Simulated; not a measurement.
# Magnetic state of GdAl2 from several starts

Aim: find out whether GdAl2 carries moments, and which collinear order costs least.

Program: an electronic-structure code. Level of theory: PBEsol with U = 6 eV on Gd f; plane-wave spin-polarised DFT, collinear, default PAW files, self-consistent single point. Results are calculated unless marked as measured.

### Step 1. Starting point

It takes space group Fd-3m (No. 227, cubic). The conventional cell has a = 7.884 Å, b = 7.884 Å, c = 7.884 Å, α = 90.00°, β = 90.00°, γ = 90.00°. Gd has 12 Al at 3.27 Å and 4 Gd at 3.41 Å nearest. Al has 6 Al at 2.79 Å and 6 Gd at 3.27 Å nearest. Farther neighbours are not listed.

### Step 2. Start 1: ferro ++

The density is converged from the given moments; the state reached depends on that start.

All moments start parallel, the simplest order.

Contents of input.yaml:

```yaml
crystal:
  lattice:
    - [0.0, 3.9421939115, 3.9421939115]
    - [3.9421939115, 0.0, 3.9421939115]
    - [3.9421939115, 3.9421939115, 0.0]
  atoms:
    - { symbol: Gd, position: [0.5, 0.5, 0.5], spin: 7.0 }
    - { symbol: Gd, position: [0.75, 0.75, 0.75], spin: 7.0 }
    - { symbol: Al, position: [0.125, 0.125, 0.125] }
    - { symbol: Al, position: [0.625, 0.125, 0.125] }
    - { symbol: Al, position: [0.125, 0.625, 0.125] }
    - { symbol: Al, position: [0.125, 0.125, 0.625] }
magnetization:
  spin_polarized: true
kpoints:
  mp_grid: { grid: [10, 10, 10] }
hamiltonian:
  xc: pbesol
  hubbard:
    sites: [{ species: Gd, l: f, u_eff: 6.0 }]
    projectors: ortho-atomic
scf:
  occupations: { method: fermi_dirac, width: 0.05 }
  lower_state_search: "off"
checkpoint:
  write: ground.run
  compress: false
  write_wavefunctions: false
  write_every: 100000
```

The run is started by

```
> dft run input.yaml --threads 4 --pin off --max-ram 8192MiB --backend cpu --events-out ev --progress --plain --runs-dir out
```

The runs that follow: run 2 (antiferro +−); order 3, typed as antiferro q=(0,1/2,1/2) +−+−; start 4: antiferro q=(0,0,1/2) +−+−; order 5, typed as antiferro q=(0,0,1/2) +−−+; the states side by side; against a Heisenberg model. Settings of the main run: cutoff 420 eV, 10×10×10 k-mesh, Fermi-Dirac occupations, smearing width 0.05 eV, search for lower states off, start orbitals atoms, PAW set soft 2.

What does the calculation give for the largest site moment in that state?

The site moments add up to 14.48 μB, near the cell's 14.97 μB; the rest lies between the atoms. Of the runs that finished, the ferromagnetic state from the start «ferro ++» lies lowest, with moments up to 7.28 μB, 16 meV a magnetic atom below the next, an antiferromagnetic state. The moments on Gd change by no more than 2 % between the orders, so they keep their size.

```
lowest state found                : ferromagnetic (started as ferro ++)
largest site moment in that state : 7.28 μB
net moment a cell in that state   : 15.0 μB
next state                        : antiferromagnetic, 16.1 meV a magnetic atom higher
```

The couplings rank the orders as the self-consistent runs do; the largest miss is 13.1 meV, on an order at 38.9 meV. These are free energies at a smearing of 0.05 eV; extrapolated to zero width the step to the next state is 20.0 meV a magnetic atom.

Measured cost of this study's runs, whether or not they are used above (PBEsol+U, spin-polarised, GdAl2, cutoff 420 eV), all on 4 threads of Arm Neoverse V2, shared host:

| run | atoms | k-mesh | runs | wall time |
| --- | --- | --- | --- | --- |
| SCF | 6 | 10×10×10 | 2 | 9.1 to 14 s each |
| SCF | 12 | 10×5×10 | 1 | 47 s |
| SCF | 12 | 10×10×5 | 2 | 40 to 45 s each |
| SCF, exchange couplings and bands, from a saved state | 6 | 10×10×10 | 1 | 31 min |

Each time is that of one step. Some steps read the files of earlier runs, which need not all be listed here.

[Logs and program files are shortened in this print: banners, set-up blocks, solver, clock and traceback lines can be left out without a mark of their own.]

[Logs are printed without paths, hosts, clocks, repeated set-up lines and the standing remarks that a program may print on its own settings, such as how far it seeks lower states.]

[Hosts, paths, dates, database ids (printed as entryN), source tags and the programs' standing remarks are cut or masked in the printed files.]

[Where a cell is said to come from a database of computed structures, the database is the Materials Project.]
